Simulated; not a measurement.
## Rb2MnF4: which magnetic order is lowest

Aim: find out whether Rb2MnF4 carries moments, and which collinear order costs least.

Method: LDA with U = 2.4 eV on Mn d; plane-wave spin-polarised DFT, collinear, default PAW files, self-consistent single point.

## Step 1: Starting point

Symmetry: I4/mmm, No. 139, tetragonal system. Conventional cell: a = 4.227 Å, b = 4.227 Å, c = 13.799 Å, α = 90.00°, β = 90.00°, γ = 90.00°. Nearest to Rb lie 9 F at 2.77 to 2.99 Å. Nearest to Mn lie 6 F at 2.11 Å. Nearest to F lie 1 Mn at 2.11 Å and 5 Rb at 2.77 to 2.99 Å. Nearest to F lie 2 Mn at 2.11 Å and 4 Rb at 2.92 Å. Farther neighbours and most contacts between anions are not listed.

## Step 2: Run 1 (ferro +)

A self-consistent run from these starting moments shows which magnetic state they lead to.

All moments start parallel, the simplest order.

File input.yaml:

```yaml
crystal:
  lattice:
    - [-2.11349215, 2.11349215, 6.89967366]
    - [2.11349215, -2.11349215, 6.89967366]
    - [2.11349215, 2.11349215, -6.89967366]
  atoms:
    - { symbol: Rb, position: [0.35368921, 0.35368921, 0.0] }
    - { symbol: Rb, position: [0.64631079, 0.64631079, 0.0] }
    - { symbol: Mn, position: [0.0, 0.0, 0.0], spin: 4.5 }
    - { symbol: F, position: [0.15274669, 0.15274669, 0.0] }
    - { symbol: F, position: [0.84725331, 0.84725331, 0.0] }
    - { symbol: F, position: [0.5, 0.0, 0.5] }
    - { symbol: F, position: [0.0, 0.5, 0.5] }
magnetization:
  spin_polarized: true
kpoints:
  mp_grid: { grid: [10, 10, 10] }
hamiltonian:
  xc: lda
  hubbard:
    sites: [{ species: Mn, l: d, u_eff: 2.4 }]
    projectors: ortho-atomic
scf:
  occupations: { method: fermi_dirac, width: 0.1 }
checkpoint:
  write: ground.run
  compress: false
  write_wavefunctions: false
  write_every: 100000
output:
  write_density: true
  write_potential: true
  elf: true
  volumetric_format: npy
```

Run with:

```console
$ dft run input.yaml --threads 4 --pin off --max-ram 8192MiB --backend cpu --events-out ev --progress --plain --runs-dir out
```

Numbers of over 12 decimals in the logs are rounded to 6 here.

Log:

```text
basis.fft_grid_basis auto: the FFT boxes are laid along the combinations [[1, -1, 0], [0, 1, 0], [1, 0, 1]] of the cell's own vectors, 5.978, 7.519 and 4.227 Å long. The dense box has 40×54×30 points. Along the cell's own vectors, as sized, it would have 54×54×54, 2.43 times as many. Of the 16 symmetry operations that the crystal satisfies within crystal.symmetry.tolerance (time reversal apart; of a slab, those that  [...]
Engine: dft, x86_64-unknown-linux-gnu
Pseudopotentials: kind: paw
Pseudopotential: Rb, paw, valence charge 9, recommended cutoff 420 eV (normal), Rb.paw
Pseudopotential: Mn, paw, valence charge 15, recommended cutoff 420 eV (normal), Mn.paw
Pseudopotential: F, paw, valence charge 7, recommended cutoff 420 eV (normal), F.paw
Functional definition: SPW92
  exchange = slater_x
  correlation = pw_c
Crystal: 7 atoms, lattice volume = 123.279 Å³
Basis set: ecut = 420 eV, 2371 PW (Γ), FFT grids on a1−a2, a2, a1+a3
Bands: 40, of which v1, the nominal top of the filled ones, is band 31 counted from 1 (30 counted from 0)
Symmetry: 16 space group operations
Space group: I4/mmm (ITA 139), of the structure as read, at distance tolerance 5.0e-5 Å
Magnetic group: BNS 139.531 (UNI 1191), of the structure as read, at distance tolerance 5.0e-5 Å
k-points: 102 of 1000
Non-local potential: Rb, projectors of the file, l = 0: 3, l = 1: 2, l = 2: 2
Non-local potential: Mn, projectors of the file, l = 0: 3, l = 1: 2, l = 2: 3, l = 3: 1
Non-local potential: F, projectors of the file, l = 0: 2, l = 1: 2, l = 2: 1
PAW form: soft (Blöchl's): semilocal exchange-correlation on the pseudo side does not see the compensation charge
PAW frozen core: Rb, regenerated for the run's functional, and the local potential with it (the file was generated under x = pbe(κ = 0.804, μ = 0.219515), c = pbe(β = 0.066725))
PAW frozen core: Mn, regenerated for the run's functional, and the local potential with it (the file was generated under x = pbe(κ = 0.804, μ = 0.219515), c = pbe(β = 0.066725))
PAW frozen core: F, regenerated for the run's functional, and the local potential with it (the file was generated under x = pbe(κ = 0.804, μ = 0.219515), c = pbe(β = 0.066725))
PAW one-centre angular grid: Rb, 110 points (default); XC on 64 Gauss nodes
PAW one-centre angular grid: Mn, 590 points (default); XC on 64 Gauss nodes
PAW one-centre angular grid: F, 110 points (default); XC on 64 Gauss nodes
Initial density: superposition of atomic densities (chi_scale 0.1, normalization cell, long waves kept (reshape's long-wave potential 0.15 eV rms))
Starting moments: Σ|m| = 4.5 μB on 1 of 7 sites
Initial wavefunctions: pseudopotential atomic-orbital guess
Functional: x = slater, c = lda
SCF iter   1: F=—  HF=-13385.594755 eV  |F-HF|=—  |Δ(HF+E_count)|=         —  Δρ=3.45e-1 (↑1.57e-1 ↓3.45e-1)  dr2=2.83e2  dr2_m=1.61e1  M=1.383 μB ∫|m|=1.397 μB  β_m=0.30  ethr=3.10e-3  ⟨swp⟩=8.1  Hψ=36850  notcnv=0  defer=4
preconditioner: auto → Kerker (q_TF=auto, 2.426 Å⁻¹)  [metal: Δε(μ)=0.001 eV  Ē_g=12.451 eV  σ=0.100 eV  W_gap=0.00  n_scr=32 (ndim 8)  ℏωp=23.4 eV  f_vac=0.030  D(μ)=11.57/eV (n_scr^D=144)]
spin=Collinear: Kerker preconditioning applied to the charge; magnetization (m = ρ↑ − ρ↓) channel mixes plain (no charge-response kernel on spin).
SCF iter   2: F=—  HF=-13366.222436 eV  |F-HF|=—  |Δ(HF+E_count)|=    1.94e1  Δρ=8.26e-2 (↑5.49e-2 ↓8.26e-2)  dr2=1.53e1  dr2_m=8.10e-1  M=4.635 μB ∫|m|=4.636 μB  β_m=1.00  ethr=3.10e-3  ⟨swp⟩=5.9  Hψ=28263  notcnv=0  defer=486
SCF iter   3: F=—  HF=-13363.956585 eV  |F-HF|=—  |Δ(HF+E_count)|=    2.27e0  Δρ=4.23e-2 (↑2.23e-2 ↓4.23e-2)  dr2=2.96e0  dr2_m=4.87e-1  M=4.998 μB ∫|m|=4.998 μB  β_m=1.00  ethr=3.10e-3  ⟨swp⟩=5.1  Hψ=21640  notcnv=0  defer=151
SCF iter   4: F=—  HF=-13363.541759 eV  |F-HF|=—  |Δ(HF+E_count)|=   4.15e-1  Δρ=1.24e-2 (↑1.24e-2 ↓1.02e-2)  dr2=8.42e-1  dr2_m=6.06e-2  M=5.000 μB ∫|m|=5.001 μB  β_m=1.00  ethr=3.10e-3  ⟨swp⟩=3.4  Hψ=19162  notcnv=0  defer=293
SCF iter   5: F=—  HF=-13363.798579 eV  |F-HF|=—  |Δ(HF+E_count)|=   2.57e-1  Δρ=1.21e-2 (↑1.21e-2 ↓8.01e-3)  dr2=4.94e-1  dr2_m=1.25e-2  M=5.000 μB ∫|m|=5.001 μB  β_m=0.30  ethr=1.38e-3  ⟨swp⟩=3.2  Hψ=15827  notcnv=0  defer=418
Mixer restart at iter 5: flushing history
spin-set hold released at iteration 5 (site moments contracting): the magnetisation degrees of freedom join the quasi-Newton model from the next iteration; the mixer history was flushed
SCF iter   6: F=—  HF=-13363.866206 eV  |F-HF|=—  |Δ(HF+E_count)|=   6.76e-2  Δρ=5.50e-3 (↑5.50e-3 ↓4.28e-3)  dr2=2.48e-1  dr2_m=2.27e-3  M=5.000 μB ∫|m|=5.002 μB  β_m=0.51  ethr=8.09e-4  ⟨swp⟩=2.5  Hψ=13291  notcnv=0  defer=420
SCF iter   7: F=—  HF=-13363.983200 eV  |F-HF|=—  |Δ(HF+E_count)|=   1.17e-1  Δρ=2.54e-3 (↑2.54e-3 ↓2.54e-3)  dr2=1.14e-1  dr2_m=3.94e-4  M=5.000 μB ∫|m|=5.002 μB  β_m=0.65  ethr=4.07e-4  ⟨swp⟩=2.8  Hψ=14384  notcnv=0  defer=445
SCF iter   8: F=—  HF=-13363.963287 eV  |F-HF|=—  |Δ(HF+E_count)|=   1.99e-2  Δρ=1.34e-3 (↑1.34e-3 ↓1.29e-3)  dr2=4.08e-2  dr2_m=7.21e-5  M=5.000 μB ∫|m|=5.002 μB  β_m=0.83  ethr=1.88e-4  ⟨swp⟩=2.8  Hψ=9979  notcnv=0  defer=450
SCF iter   9: F=—  HF=-13363.950024 eV  |F-HF|=—  |Δ(HF+E_count)|=   1.33e-2  Δρ=1.25e-3 (↑1.25e-3 ↓1.08e-3)  dr2=9.77e-3  dr2_m=2.86e-4  M=5.000 μB ∫|m|=5.002 μB  β_m=0.74  ethr=6.69e-5  ⟨swp⟩=2.8  Hψ=13997  notcnv=0  defer=496
SCF iter  10: F=—  HF=-13363.947199 eV  |F-HF|=—  |Δ(HF+E_count)|=   2.83e-3  Δρ=4.13e-4 (↑4.13e-4 ↓3.88e-4)  dr2=2.98e-3  dr2_m=3.20e-5  M=5.000 μB ∫|m|=5.002 μB  β_m=0.87  ethr=1.60e-5  ⟨swp⟩=2.1  Hψ=12083  notcnv=0  defer=488
SCF iter  11: F=—  HF=-13363.946827 eV  |F-HF|=—  |Δ(HF+E_count)|=   3.72e-4  Δρ=2.92e-4 (↑2.92e-4 ↓2.72e-4)  dr2=6.46e-4  dr2_m=7.40e-6  M=5.000 μB ∫|m|=5.003 μB  β_m=0.94  ethr=4.89e-6  ⟨swp⟩=2.2  Hψ=10872  notcnv=0  defer=485
SCF iter  12: F=—  HF=-13363.946817 eV  |F-HF|=—  |Δ(HF+E_count)|=   9.77e-6  Δρ=2.78e-4 (↑2.72e-4 ↓2.78e-4)  dr2=2.86e-4  dr2_m=9.30e-7  M=5.000 μB ∫|m|=5.003 μB  β_m=0.80  ethr=1.06e-6  ⟨swp⟩=2.0  Hψ=12248  notcnv=0  defer=485
SCF iter  13: F=—  HF=-13363.946763 eV  |F-HF|=—  |Δ(HF+E_count)|=   5.42e-5  Δρ=7.20e-5 (↑7.20e-5 ↓5.81e-5)  dr2=1.90e-5  dr2_m=1.29e-6  M=5.000 μB ∫|m|=5.003 μB  β_m=0.89  ethr=4.69e-7  ⟨swp⟩=2.0  Hψ=12243  notcnv=0  defer=485
SCF iter  14: F=—  HF=-13363.946762 eV  |F-HF|=—  |Δ(HF+E_count)|=   1.01e-6  Δρ=1.59e-5 (↑1.56e-5 ↓1.59e-5)  dr2=2.37e-6  dr2_m=2.40e-9  M=5.000 μB ∫|m|=5.002 μB  β_m=0.94  ethr=3.12e-8  ⟨swp⟩=2.2  Hψ=13006  notcnv=0  defer=499
SCF iter  15: F=—  HF=-13363.946762 eV  |F-HF|=—  |Δ(HF+E_count)|=   7.56e-8  Δρ=9.51e-6 (↑9.51e-6 ↓4.39e-6)  dr2=1.52e-7  dr2_m=1.19e-8  M=5.000 μB ∫|m|=5.002 μB  β_m=0.97  ethr=3.88e-9  ⟨swp⟩=2.0  Hψ=10752  notcnv=0  defer=499
iter 16 met the thresholds in force, and the SCF goes on: an eigenvalue changes by 1.09 meV, over its tolerance of 0.50 meV (output.eigenvalues, Limitations)
SCF iter  16: F=-13363.946762 eV  HF=-13363.946762 eV  |F-HF|=4.13e-8  |Δ(HF+E_count)|=   1.64e-8  Δρ=5.29e-6 (↑5.29e-6 ↓2.56e-6)  dr2=4.43e-8  dr2_m=4.87e-9  M=5.000 μB ∫|m|=5.002 μB  β_m=0.86  ethr=1.64e-10  ⟨swp⟩=11.5  Hψ=32579  notcnv=0
SCF iter  17: F=-13363.946762 eV  HF=-13363.946762 eV  |F-HF|=1.90e-9  |Δ(HF+E_count)|=   1.29e-8  Δρ=8.28e-7 (↑7.99e-7 ↓8.28e-7)  dr2=4.87e-9  dr2_m=2.92e-11  M=5.000 μB ∫|m|=5.002 μB  ethr=7.26e-11  ⟨swp⟩=1.0  Hψ=21784  notcnv=0
SCF 1 converged in 17 iterations: F = -13363.946762 eV  dr2 = 4.87e-9
  greatest PAW one-centre occupation: 1.006 electrons in one spin orbital (limit 2), on the Mn atom at site 2 (counted from 0), in its partial waves of l = 1
SCF converged after 17 iterations
an eigenvalue changed by more than its tolerance at an iteration that met the thresholds in force, so the SCF went on 1 time: the last check found none over its tolerance
Magnetization: 5.0000 μB (33.0000 up, 28.0000 down)
Absolute magnetization: 5.0025 μB (∫|ρ↑−ρ↓|, with the PAW one-centre terms)
Spin contamination: 0.0032 ħ² per cell (⟨S²⟩ above its minimum at these occupations)
Per-site moments (μB) at R_I (Å): [(0.000854789, 1.143811), (0.000854789, 1.143811), (4.176663, 0.869469), (0.036607, 0.869469), (0.036607, 0.869469), (0.065224, 0.871816), (0.065224, 0.871816)]
Free energy (F): -13363.946762 eV
Harris-Foulkes:  -13363.946762 eV  (|F-HF|=1.90e-9)
Internal energy: -13363.946761 eV  (E = F + TS)
E sigma→0 (E₀):  -13363.946761 eV
Entropy (-TS):   -0.000001 eV (-0.000 meV/atom)
Fermi energy:    6.923235 eV
--- Per-component energies (eV) ---
  E_band       = -613.771912
  E_kinetic    = 1505.063382
  E_local      = -6987.052942  (includes V_loc(G=0)·N_el)
  E_nonlocal   = 917.493676
  E_hartree    = 2716.499357
  E_xc         = -680.436126
  E_vxc        = -818.620005  (∫ρ·V_xc dr)
  E_hubbard    = 0.334100  (on-site DFT+U / exact-exchange correction)
  E_vhub       = -5.658803  (the Hubbard potential's part of the band-sum identity)
  E_paw        = -7047.329701  (= ΣΔE_a)
  E_vpaw       = -658.004978  (= ΣTr[D̂ρ^β])
  E_aug_tail   = 0.007998  (compensation charges beyond the density's cutoff)
  E_ewald      = -3789.905983
  E_core_change = 1.379478  (= ΣΔE_core)
  E_smearing   = -0.000001  (= −TS)
  E_closure    = 0.000000  (closes the sum)
  Σ components = -13363.946762   (vs F -13363.946762, Δ=0.00e0)
--- Band table (eV; the first three rows and the last of 204) ---
  k-point 0 ↑: bands = [... 27 lower, 1.9982, 2.6866, 3.3358, 3.3358, 3.3773, 4.3932, 7.8366, 10.7732, ... 5 higher]
  k-point 1 ↑: bands = [... 27 lower, 1.9623, 2.8748, 3.3578, 3.3688, 3.6656, 4.5278, 8.1779, 10.8825, ... 5 higher]
  k-point 2 ↑: bands = [... 27 lower, 1.9565, 3.2171, 3.4453, 3.4664, 4.3053, 4.8050, 9.0421, 11.0942, ... 5 higher]
  k-point 101 ↓: bands = [... 27 lower, 2.0799, 8.8855, 9.1436, 9.2051, 9.2051, 9.4389, 9.6177, 10.2809, ... 5 higher]
Occupation matrices written to <dir>
```

Wall time 9.5 s (4 threads of AMD EPYC 9R45, shared host); peak memory 1.1 GiB; 34 s of CPU time.

Site moment by atom:

```tsv
atom	site moment (μB)
Rb1	0.00
Rb2	0.00
Mn3	4.18
F4	0.04
F5	0.04
F6	0.07
F7	0.07
```

The run ends ferromagnetic, with moments up to 4.18 μB.

Spin density in the ac plane of the conventional cell at fractional y = 0.000, with atoms of Rb and Mn and F within 0.2 Å of it.

Ten even steps from '0' (0.0 e/Å³) to '9' (6.4 e/Å³), each cell a mean:
```
63000000000015
00000000000000
00000000000000
00000000000000
00000000000000
00000000000000
00000000000000
00000000000000
00000000000000
00000000000000
00000000000000
00000000000000
00000000000000
00000000000000
00000000000000
00000000000000
00000000000000
00000000000000
00000000000000
00000000000000
00000000000000
00000000000000
10000000000000
94100000000027
```
Columns run along a (4.2 Å), rows up along c (13.8 Å), edges of the conventional cell, whose origin can differ from the input's. Atoms in or near the plane, at fractional coordinates: Rb at (0.00, 0.35), Rb at (0.00, 0.65), Mn at (0.00, 0.00), F at (0.00, 0.15), F at (0.00, 0.85), F at (0.50, 0.50), F at (0.50, 0.00).

Valence density in the ac plane of the conventional cell at fractional y = 0.000, with atoms of Rb and Mn and F within 0.2 Å of it. It is the smooth field of the valence electrons, not physical close to the nuclei.

Values in e/Å³, 24 rows by 14 columns, each cell a mean:
```
13  7  2  0  0  2  5  7  3  1  0  1  3 10
 1  1  0  0  0  0  0  0  0  0  0  0  0  1
 3  2  1  0  0  0  0  0  0  0  0  0  1  2
11  6  1  0  0  0  0  0  0  0  0  1  3  9
 3  2  1  0  0  0  0  0  0  0  0  0  1  3
 0  0  0  0  0  0  0  0  0  0  0  0  0  0
 1  0  0  0  0  0  0  0  0  0  0  0  0  1
 2  2  1  0  0  0  0  0  0  0  0  1  1  2
 1  2  2  1  0  0  0  0  0  0  0  1  2  2
 2  1  1  0  0  0  0  0  0  0  0  0  1  2
 0  0  0  0  0  0  1  1  1  0  0  0  0  0
 0  0  0  0  1  2  8 10  5  1  0  0  0  0
 0  0  0  0  0  2  5  7  3  1  0  0  0  0
 1  0  0  0  0  0  0  0  0  0  0  0  0  0
 2  2  1  0  0  0  0  0  0  0  0  1  1  2
 1  2  2  1  0  0  0  0  0  0  0  1  2  2
 2  1  1  0  0  0  0  0  0  0  0  1  1  2
 0  0  0  0  0  0  0  0  0  0  0  0  0  0
 0  0  0  0  0  0  0  0  0  0  0  0  0  0
 6  3  1  0  0  0  0  0  0  0  0  0  2  5
10  5  1  0  0  0  0  0  0  0  0  1  3  8
 1  1  0  0  0  0  0  0  0  0  0  0  1  1
 2  1  0  0  0  0  1  1  1  0  0  0  1  2
19 10  2  0  1  2  7 10  5  1  0  1  5 15
```
Columns run along a (4.2 Å), rows up along c (13.8 Å), edges of the conventional cell, whose origin can differ from the input's. Atoms in or near the plane, at fractional coordinates: Rb at (0.00, 0.35), Rb at (0.00, 0.65), Mn at (0.00, 0.00), F at (0.00, 0.15), F at (0.00, 0.85), F at (0.50, 0.50), F at (0.50, 0.00).

ELF in the ac plane of the conventional cell at fractional y = 0.000, with atoms of Rb and Mn and F within 0.2 Å of it. It is the smooth field of the valence electrons, not physical close to the nuclei.

Ten even steps from '0' (0.00) to '9' (0.86), each cell a mean:
```
86314888872257
32101356520122
77630000001477
78862000004798
88741000003688
22100000000122
66531000002456
79984100027998
26995100027994
99851011103799
64212577641135
00027987885100
10026888974101
87411356521257
79972000015898
26995100027994
89974000015899
44310000001234
44310000001234
89852000003788
78851000003798
65420011101356
33102577641123
97414887872268
```
Columns run along a (4.2 Å), rows up along c (13.8 Å), edges of the conventional cell, whose origin can differ from the input's. Atoms in or near the plane, at fractional coordinates: Rb at (0.00, 0.35), Rb at (0.00, 0.65), Mn at (0.00, 0.00), F at (0.00, 0.15), F at (0.00, 0.85), F at (0.50, 0.50), F at (0.50, 0.00).

## Step 3: Run 2 (antiferro q=(0,0,1/2) +−)

Wavevectors q are in fractions of the reciprocal vectors of the first cell as typed.

Now an order with opposed moments, at the same cutoff and smearing.

The shells start from the occupation matrices of the lowest run so far, in the hope that the orders share one orbital state.

This order needs a doubled cell of 14 atoms.

File input.yaml:

```yaml
crystal:
  lattice:
    - [-2.11349215, 2.11349215, 6.89967366]
    - [2.11349215, -2.11349215, 6.89967366]
    - [4.2269843, 4.2269843, -13.79934732]
  atoms:
    - { symbol: Rb, position: [0.35368921, 0.35368921, 0.0] }
    - { symbol: Rb, position: [0.35368921, 0.35368921, 0.5] }
    - { symbol: Rb, position: [0.64631079, 0.64631079, 0.0] }
    - { symbol: Rb, position: [0.64631079, 0.64631079, 0.5] }
    - { symbol: Mn, position: [0.0, 0.0, 0.0], spin: 4.5 }
    - { symbol: Mn, position: [0.0, 0.0, 0.5], spin: -4.5 }
    - { symbol: F, position: [0.15274669, 0.15274669, 0.0] }
    - { symbol: F, position: [0.15274669, 0.15274669, 0.5] }
    - { symbol: F, position: [0.84725331, 0.84725331, 0.0] }
    - { symbol: F, position: [0.84725331, 0.84725331, 0.5] }
    - { symbol: F, position: [0.5, 0.0, 0.25] }
    - { symbol: F, position: [0.5, 0.0, 0.75] }
    - { symbol: F, position: [0.0, 0.5, 0.25] }
    - { symbol: F, position: [0.0, 0.5, 0.75] }
magnetization:
  spin_polarized: true
kpoints:
  mp_grid: { grid: [10, 10, 5] }
hamiltonian:
  xc: lda
  hubbard:
    occupation_matrices:
      a2_more:
        matrix:
          - [0.9956, 0.0, 0.0, 0.0, 0.0]
          - [0.0, 0.998, 0.0, 0.0, 0.0]
          - [0.0, 0.0, 0.998, 0.0, 0.0]
          - [0.0, 0.0, 0.0, 0.9951, 0.0]
          - [0.0, 0.0, 0.0, 0.0, 0.998]
      a2_less:
        matrix:
          - [0.0973, 0.0, 0.0, 0.0, 0.0]
          - [0.0, 0.0354, 0.0, 0.0, 0.0]
          - [0.0, 0.0, 0.0354, 0.0, 0.0]
          - [0.0, 0.0, 0.0, 0.0854, 0.0]
          - [0.0, 0.0, 0.0, 0.0, 0.0322]
    sites:
      - { site: 4, l: d, u_eff: 2.4, starting_ns: [{ spin: up, occupation_matrix: a2_more }, { spin: down, occupation_matrix: a2_less }] }
      - { site: 5, l: d, u_eff: 2.4, starting_ns: [{ spin: up, occupation_matrix: a2_less }, { spin: down, occupation_matrix: a2_more }] }
    projectors: ortho-atomic
scf:
  occupations: { method: fermi_dirac, width: 0.1 }
  lower_state_search: "off"
checkpoint:
  write: ground.run
  compress: false
  write_wavefunctions: false
  write_every: 100000
```

Log:

```text
[...]
Crystal: 14 atoms, lattice volume = 246.558 Å³
Basis set: ecut = 420 eV, 4769 PW (Γ), FFT grids on a1+a2+a3, a2, −a1+a2
Bands: 80, of which v1, the nominal top of the filled ones, is band 61 counted from 1 (60 counted from 0)
Symmetry: 8 space group operations
[...]
k-points: 93 of 500
[...]
Starting moments: Σ|m| = 9 μB on 2 of 14 sites
Starting magnetic order: antiferromagnet; a translation exchanges its spin sublattices: spin-degenerate at every k-point
[...]
SCF iter   1: F=—  HF=-26771.521731 eV  |F-HF|=—  |Δ(HF+E_count)|=         —  Δρ=2.65e-1 (↑2.65e-1 ↓2.65e-1)  dr2=5.58e2  dr2_m=3.04e1  M=0.000 μB ∫|m|=2.166 μB  β_m=0.30  ethr=3.10e-3  ⟨swp⟩=6.0  Hψ=29970  notcnv=0  defer=529
[...]
SCF iter  16: F=-26727.960945 eV  HF=-26727.960945 eV  |F-HF|=1.01e-8  |Δ(HF+E_count)|=   4.78e-8  Δρ=1.61e-6 (↑1.61e-6 ↓1.61e-6)  dr2=3.09e-8  dr2_m=7.47e-10  M=0.000 μB ∫|m|=9.689 μB  ethr=8.20e-11  ⟨swp⟩=13.3  Hψ=35201  notcnv=0
SCF 1 converged in 16 iterations: F = -26727.960945 eV  dr2 = 3.09e-8
[...]
SCF converged after 16 iterations
Magnetization: 0.0000 μB (61.0000 up, 61.0000 down)
Absolute magnetization: 9.6918 μB (∫|ρ↑−ρ↓|, with the PAW one-centre terms)
[...]
Per-site moments (μB) at R_I (Å): [(0.000589651, 1.143811), (-0.000589651, 1.143811), (0.000589651, 1.143811), (-0.000589651, 1.143811), (4.153710, 0.869469), (-4.153710, 0.869469), (0.034544, 0.869469), (-0.034544, 0.869469), (0.034544, 0.869469), (-0.034544, 0.869469), (-1.2989356848839287e-16, 0.871816), (1.24172409273275e-16, 0.871816), (2.4320427002573876e-16, 0.871816), (-2.4893214329098017e-16, 0.871816)]
Free energy (F): -26727.960945 eV
[...]
Internal energy: -26727.960945 eV  (E = F + TS)
E sigma→0 (E₀):  -26727.960945 eV
Entropy (-TS):   -0.000000 eV (-0.000 meV/atom)
Fermi energy:    6.707068 eV
[...]
--- Specified on-site occupations, and those of the state reported ---
  electrons in the specified blocks: 10.5408 specified, 10.5671 found
  site 5 (l=d) ↑: largest change of an orbital's occupation 0.0101; electrons 0.2857 specified, 0.3011 found; spectral distance 0.0107
  site 4 (l=d) ↓: largest change of an orbital's occupation 0.0101; electrons 0.2857 specified, 0.3011 found; spectral distance 0.0107
[...]
Occupation matrices written to <dir>
```

Wall time 14 s (4 threads); peak memory 2.7 GiB; 55 s of CPU time.

Site moment by atom:

```tsv
atom	site moment (μB)
Rb1	0.00
Rb2	0.00
Rb3	0.00
Rb4	0.00
Mn5	4.15
Mn6	-4.15
F7	0.03
F8	-0.03
F9	0.03
F10	-0.03
F11	0.00
F12	0.00
F13	0.00
F14	0.00
```

The run ends antiferromagnetic, with moments up to 4.15 μB, 4.82 meV an atom below the first run in free energy.

[end of part 1 of 2]

[Logs and program files are shortened in this print: banners, set-up blocks, solver, clock and traceback lines can be left out without a mark of their own.]

[Logs are printed without paths, hosts, clocks, repeated set-up lines and the standing remarks that a program may print on its own settings, such as how far it seeks lower states.]

[Hosts, paths, dates, database ids (printed as entryN), source tags and the programs' standing remarks are cut or masked in the printed files.]

[Where a cell is said to come from a database of computed structures, the database is the Materials Project.]
